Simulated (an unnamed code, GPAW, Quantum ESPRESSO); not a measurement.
# Bands by layer and vacuum level of monolayer VO2

How far below the vacuum do the levels of monolayer VO2 lie, and where along the normal do they sit?

Method: DFT, PBEsol+U, plane-wave PAW, default files, scalar-relativistic, in the first sound run; inputs show where later runs differ, in the unnamed code, Quantum ESPRESSO 7.5 and GPAW 26.7.0.

## (1) The starting structure

The structure is monoclinic, space group C2/m (No. 12). The conventional cell has a = 5.024 Å, b = 3.067 Å, c = 5.048 Å, α = 90.00°, β = 107.92°, γ = 90.00°. Nearest to V lie 6 O at 1.89 to 2.02 Å. Nearest to O lie 3 V at 1.89 to 2.02 Å. Farther neighbours and most contacts between anions are not listed.

## (2) The crystal that the slab is cut from

The crystal itself, as given and without relaxation, is the reference for what the surface changes.

Input file input.yaml:

```yaml
crystal:
  lattice:
    - [2.512075, -1.533597, 0.0]
    - [2.512075, 1.533597, 0.0]
    - [-1.552908, 0.0, 4.803229]
  atoms:
    - { symbol: V, position: [0.0, 0.0, 0.0], spin: 2.0 }
    - { symbol: O, position: [0.261671, 0.261671, 0.79892] }
    - { symbol: O, position: [0.738329, 0.738329, 0.20108] }
magnetization:
  spin_polarized: true
kpoints:
  mp_grid: { grid: [10, 10, 6] }
scf:
  occupations: { method: fermi_dirac, width: 0.02 }
  n_extra_bands: 4
hamiltonian:
  xc: pbesol
  pseudopotentials: { kind: paw }
  hubbard: [{ species: V, l: d, u_eff: 3.25 }]
output:
  forces: true
  stress: true
```

On the command line:

```sh
$ dft run input.yaml --threads 4 --pin off --max-ram 12288MiB --backend cpu --events-out ev --progress --plain --runs-dir out
```

Numbers of over 12 decimals in the logs are rounded to 6 here.

What it wrote:

```text
Warning: the band count 17 (scf.n_extra_bands) hosts the net moment |M| = 2.0000 μB (N_el = 25) but caps the reachable moment at 2·n_bands − N_el = 9.0000 μB, below the 18 bands that the automatic rule leaves for it — a moment growing past the seed, or the majority channel's smearing tail, pins there with fewer empty majority states than that count leaves; raise or omit scf.n_extra_bands unless the cap is intended
V: projections on atomic orbitals take those of the free atom [Ne] 3s2 3p6 3d3 4s2, of charge +0.00 (hamiltonian.pseudopotentials.projection_atoms); the dataset's partial waves leave at most 5.8e-7 of an orbital's norm unspanned inside its sphere
O: projections on atomic orbitals take those of the free atom [He] 2s2 2p4, of charge +0.00 (hamiltonian.pseudopotentials.projection_atoms); the dataset's partial waves leave at most 1.9e-8 of an orbital's norm unspanned inside its sphere
scf.n_extra_bands = 4 over 13 filled bands (N_el = 25.0): the run solves 17 bands
Engine: dft, x86_64-unknown-linux-gnu
Pseudopotentials: kind: paw
Pseudopotential: V, paw, valence charge 13, recommended cutoff 420 eV (normal), V.paw
Pseudopotential: O, paw, valence charge 6, recommended cutoff 420 eV (normal), O.paw
Functional definition: PBEsol
  exchange = pbesol_x
  correlation = pbesol_c
Crystal: 3 atoms, lattice volume = 37.009 Å³
Basis set: ecut = 420 eV, 715 PW (Γ), exchange–correlation on 40×40×72 points (8 copies of the dense FFT grid, shifted against one another)
Bands: 17, of which v1, the nominal top of the filled ones, is band 13 counted from 1 (12 counted from 0)
Symmetry: 4 space group operations
Space group: C2/m (ITA 12), of the structure as read, at distance tolerance 3.3e-5 Å
Magnetic group: BNS 12.58 (UNI 65), of the structure as read, at distance tolerance 3.3e-5 Å
k-points: 172 of 600
Non-local potential: V, projectors of the file, l = 0: 3, l = 1: 2, l = 2: 3, l = 3: 1
Non-local potential: O, projectors of the file, l = 0: 2, l = 1: 2, l = 2: 1
PAW form: soft (Blöchl's): semilocal exchange-correlation on the pseudo side does not see the compensation charge
PAW frozen core: V, regenerated for the run's functional, and the local potential with it (the file was generated under x = pbe(κ = 0.804, μ = 0.219515), c = pbe(β = 0.066725))
PAW frozen core: O, regenerated for the run's functional, and the local potential with it (the file was generated under x = pbe(κ = 0.804, μ = 0.219515), c = pbe(β = 0.066725))
PAW one-centre angular grid: V, 590 points (default); XC on 64 Gauss nodes
PAW one-centre angular grid: O, 110 points (default); XC on 64 Gauss nodes
Initial density: superposition of atomic densities (chi_scale 0.1, normalization cell, long waves kept (reshape's long-wave potential 0.08 eV rms))
Starting moments: Σ|m| = 2 μB on 1 of 3 sites
Initial wavefunctions: pseudopotential atomic-orbital guess
Functional: x = pbesol(κ = 0.804, μ = 0.123457), c = pbesol(β = 0.046)
SCF iter   1: F=—  HF=-4005.324174 eV  |F-HF|=—  |Δ(HF+E_count)|=         —  Δρ=5.71e-2 (↑4.92e-2 ↓5.71e-2)  dr2=3.37e0  dr2_m=4.39e-1  M=1.000 μB ∫|m|=2.137 μB  β_m=0.30  ethr=3.10e-3  ⟨swp⟩=6.2  Hψ=27002  notcnv=0
preconditioner: auto → none  [metal: Δε(μ)=0.005 eV  Ē_g=9.253 eV  σ=0.020 eV  W_gap=0.06  n_scr=8 (ndim 8)  ℏωp=25.2 eV  f_vac=0.083  D(μ)=2.53/eV (n_scr^D=28)  sad-step TF]
SCF iter   2: F=—  HF=-4005.245640 eV  |F-HF|=—  |Δ(HF+E_count)|=   7.85e-2  Δρ=3.76e-2 (↑3.60e-2 ↓3.76e-2)  dr2=9.43e-1  dr2_m=3.20e-1  M=1.000 μB ∫|m|=1.855 μB  β_m=0.30  ethr=3.10e-3  ⟨swp⟩=2.0  Hψ=10066  notcnv=0  defer=172
SCF iter   3: F=—  HF=-4005.188253 eV  |F-HF|=—  |Δ(HF+E_count)|=   5.74e-2  Δρ=2.96e-2 (↑2.96e-2 ↓2.52e-2)  dr2=2.52e-1  dr2_m=1.91e-1  M=1.000 μB ∫|m|=1.816 μB  β_m=0.30  ethr=3.10e-3  ⟨swp⟩=2.0  Hψ=9347  notcnv=0  defer=172
SCF iter   4: F=—  HF=-4005.291647 eV  |F-HF|=—  |Δ(HF+E_count)|=   1.03e-1  Δρ=2.35e-2 (↑2.35e-2 ↓1.69e-2)  dr2=2.37e-2  dr2_m=1.25e-1  M=1.000 μB ∫|m|=1.741 μB  β_m=0.30  ethr=1.01e-3  ⟨swp⟩=2.3  Hψ=10378  notcnv=0  defer=172
SCF iter   5: F=—  HF=-4005.408623 eV  |F-HF|=—  |Δ(HF+E_count)|=   1.17e-1  Δρ=1.91e-2 (↑1.91e-2 ↓1.35e-2)  dr2=1.43e-2  dr2_m=8.72e-2  M=1.000 μB ∫|m|=1.671 μB  β_m=0.30  ethr=9.47e-5  ⟨swp⟩=2.6  Hψ=11147  notcnv=0  defer=172
SCF iter   6: F=—  HF=-4005.496002 eV  |F-HF|=—  |Δ(HF+E_count)|=   8.74e-2  Δρ=1.61e-2 (↑1.61e-2 ↓1.08e-2)  dr2=1.31e-2  dr2_m=5.91e-2  M=1.000 μB ∫|m|=1.612 μB  β_m=0.30  ethr=5.73e-5  ⟨swp⟩=2.5  Hψ=9123  notcnv=0  defer=172
SCF iter   7: F=—  HF=-4005.552729 eV  |F-HF|=—  |Δ(HF+E_count)|=   5.67e-2  Δρ=1.18e-2 (↑8.54e-3 ↓1.18e-2)  dr2=8.91e-3  dr2_m=3.39e-2  M=1.000 μB ∫|m|=1.582 μB  β_m=0.30  ethr=5.25e-5  ⟨swp⟩=2.9  Hψ=12250  notcnv=0  defer=172
SCF iter   8: F=—  HF=-4005.587727 eV  |F-HF|=—  |Δ(HF+E_count)|=   3.50e-2  Δρ=1.02e-2 (↑1.02e-2 ↓7.80e-3)  dr2=2.53e-3  dr2_m=2.72e-2  M=1.000 μB ∫|m|=1.524 μB  β_m=0.30  ethr=3.56e-5  ⟨swp⟩=2.8  Hψ=10802  notcnv=0  defer=172
Mixer restart at iter 8: flushing history
spin-set hold released at iteration 8 (site moments contracting): the magnetisation degrees of freedom join the quasi-Newton model from the next iteration; the mixer history was flushed
SCF iter   9: F=—  HF=-4005.611181 eV  |F-HF|=—  |Δ(HF+E_count)|=   2.35e-2  Δρ=7.48e-3 (↑7.48e-3 ↓7.27e-3)  dr2=4.07e-4  dr2_m=1.81e-2  M=1.000 μB ∫|m|=1.490 μB  β_m=0.65  ethr=1.01e-5  ⟨swp⟩=2.4  Hψ=10758  notcnv=0  defer=172
[...]
iter 16 did not close the SCF: its close was put off for a magnetic moment that had not settled (scf_convergence_deferred on its scf_iter line)
SCF iter  16: F=-4005.653955 eV  HF=-4005.653955 eV  |F-HF|=2.15e-8  |Δ(HF+E_count)|=   1.65e-7  Δρ=1.07e-5 (↑1.07e-5 ↓3.54e-6)  dr2=3.20e-8  dr2_m=1.17e-8  M=1.000 μB ∫|m|=1.248 μB  β_m=0.93  ethr=1.75e-10  ⟨swp⟩=4.0  Hψ=18191  notcnv=0
iter 17 did not close the SCF: its close was put off for a magnetic moment that had not settled (scf_convergence_deferred on its scf_iter line)
SCF iter  17: F=-4005.653955 eV  HF=-4005.653955 eV  |F-HF|=8.48e-9  |Δ(HF+E_count)|=   1.02e-7  Δρ=7.34e-6 (↑7.34e-6 ↓2.72e-6)  dr2=1.48e-8  dr2_m=5.36e-9  M=1.000 μB ∫|m|=1.248 μB  β_m=0.97  ethr=1.28e-10  ⟨swp⟩=2.0  Hψ=20284  notcnv=0
SCF iter  18: F=-4005.653955 eV  HF=-4005.653955 eV  |F-HF|=1.00e-9  |Δ(HF+E_count)|=   6.96e-8  Δρ=4.12e-6 (↑4.12e-6 ↓2.47e-6)  dr2=5.90e-9  dr2_m=2.01e-9  M=1.000 μB ∫|m|=1.248 μB  ethr=5.90e-11  ⟨swp⟩=2.0  Hψ=19263  notcnv=0
SCF 1 converged in 18 iterations: F = -4005.653955 eV  dr2 = 5.90e-9
  greatest PAW one-centre occupation: 1.000 electrons in one spin orbital (limit 2), on the V atom at site 0 (counted from 0), in its partial waves of l = 0
Symmetry: 2 space group operations
k-points: 304 of 600
Initial density: read from a saved state, or passed on in memory by an earlier SCF of this step, an earlier step, the calling program or the single point that the run made first
Starting moments: Σ|m| = 2 μB on 1 of 3 sites; this step starts from the density that it was given
Initial wavefunctions: those read from a saved state, or passed on in memory by an earlier step or the calling program
iter 1 solved again at ethr=2.34e-11 eV; its pass at ethr=4.00e-6 eV (dr2=5.86e-9 eV) is discarded
SCF iter   1: F=—  HF=-4005.653955 eV  |F-HF|=—  |Δ(HF+E_count)|=         —  Δρ=4.11e-6 (↑4.11e-6 ↓2.47e-6)  dr2=5.86e-9  dr2_m=2.01e-9  M=1.000 μB ∫|m|=1.248 μB  ethr=2.34e-11  ⟨swp⟩=1.0  Hψ=60328  notcnv=0
preconditioner: auto → none  [insulator: Δε(μ)=0.959 eV  Ē_g=9.712 eV  σ=0.020 eV  W_gap=1.00  n_scr=8 (ndim 8)  ℏωp=25.2 eV  f_vac=0.184  D(μ)=0.00/eV (n_scr^D=0)  ε∞_Penn≈7.7]
SCF iter   2: F=—  HF=-4005.653953 eV  |F-HF|=—  |Δ(HF+E_count)|=   2.55e-6  Δρ=1.38e-4 (↑1.38e-4 ↓5.25e-5)  dr2=5.22e-6  dr2_m=8.78e-7  M=1.000 μB ∫|m|=1.249 μB  ethr=4.00e-6  ⟨swp⟩=1.0  Hψ=44733  notcnv=0
SCF iter   3: F=—  HF=-4005.653954 eV  |F-HF|=—  |Δ(HF+E_count)|=   1.63e-6  Δρ=2.02e-5 (↑2.02e-5 ↓7.16e-6)  dr2=7.65e-8  dr2_m=3.69e-8  M=1.000 μB ∫|m|=1.248 μB  ethr=4.00e-10  ⟨swp⟩=1.7  Hψ=25182  notcnv=0
SCF iter   4: F=-4005.653955 eV  HF=-4005.653955 eV  |F-HF|=4.72e-9  |Δ(HF+E_count)|=   9.47e-7  Δρ=2.81e-6 (↑2.81e-6 ↓1.18e-6)  dr2=5.67e-9  dr2_m=4.05e-10  M=1.000 μB ∫|m|=1.248 μB  ethr=4.00e-10  ⟨swp⟩=1.0  Hψ=23104  notcnv=0
an SCF along what the orbitals of the run's state read of its open shells (or to have them read: on a GPU, or by another smearing), with 2 of the crystal's symmetry operations given up (304 k-points in place of 172), reached no lower state that the run goes on to. This is no proof of a minimum
SCF converged after 18 iterations
Magnetization: 1.0000 μB (13.0000 up, 12.0000 down)
Absolute magnetization: 1.2482 μB (∫|ρ↑−ρ↓|, with the PAW one-centre terms)
Spin contamination: 0.0163 ħ² per cell (⟨S²⟩ above its minimum at these occupations)
Per-site moments (μB) at R_I (Å): [(0.850014, 0.780459), (-0.055924, 0.780459), (-0.055924, 0.780459)]
Free energy (F): -4005.653955 eV
Harris-Foulkes:  -4005.653955 eV  (|F-HF|=1.00e-9)
Internal energy: -4005.653955 eV  (E = F + TS)
E sigma→0 (E₀):  -4005.653955 eV
Fermi energy:    6.869990 eV
--- Per-component energies (eV) ---
  E_band       = -309.829202
  E_kinetic    = 679.819815
  E_local      = -2523.588833  (includes V_loc(G=0)·N_el)
  E_nonlocal   = 47.513234
  E_hartree    = 1048.913220
  E_xc         = -273.688755
  E_vxc        = -349.766609  (∫ρ·V_xc dr)
  E_hubbard    = 2.583092  (on-site DFT+U / exact-exchange correction)
  E_vhub       = 0.044213  (the Hubbard potential's part of the band-sum identity)
  E_paw        = -1386.837230  (= ΣΔE_a)
  E_vpaw       = -261.681279  (= ΣTr[D̂ρ^β])
  E_aug_tail   = 0.005066  (compensation charges beyond the density's cutoff)
  E_ewald      = -1600.593819
  E_core_change = 0.220255  (= ΣΔE_core)
  E_smearing   = -0.000000  (= −TS)
  E_closure    = -0.000000  (closes the sum)
  Σ components = -4005.653955   (vs F -4005.653955, Δ=0.00e0)
--- Forces (eV/Å), atoms counted from 1 ---
  atom   1  V      0.00000000     0.00000000     0.00000000
  atom   2  O     -0.10600772     0.00000000     0.78197108
  atom   3  O      0.10600772     0.00000000    -0.78197108
  max |Σ_I F_I| component: 1.11e-16 eV/Å
--- Stress (GPa, compression-positive) ---
      -12.267868       0.000000       0.980439
        0.000000      -9.451579       0.000000
        0.980555       0.000000      -6.498612
  P = ⅓ Tr σ = -9.4060 GPa (-94.060 kbar)
Occupation matrices written to <dir>
```

Run time: 17 s. Hardware: 4 threads of AMD EPYC 9R14 (Zen 4), shared host; peak memory 1.3 GiB.

The column dr2 measures how far the density is from self-consistency, as an energy; F and HF (Harris–Foulkes) agree once it is small.

This step gave:

```yaml
free_energy: -4005.6540 eV
fermi_energy: 6.870 eV
gap_by_band_count: 0.9590 eV
magnetization: 1.0000 μB
absolute_magnetization: 1.248 μB
site_moments: 0.8500, -0.05592, -0.05592 μB
symmetry_operations: 4
pressure: -9.406 GPa
```

This run is spin-polarised, with a net moment of 1.00 μB a cell.

[end of part 1 of 7]

[Logs are printed without paths, hosts, clocks, repeated set-up lines and the standing remarks that a program may print on its own settings, such as how far it seeks lower states.]

[Hosts, paths, dates, database ids (printed as entryN), source tags and the programs' standing remarks are cut or masked in the printed files.]

[Maps of the electrostatic potential energy from the unnamed code leave out the sawtooth potential of an applied field or a dipole correction, so their vacuum need not be flat; work functions include it.]
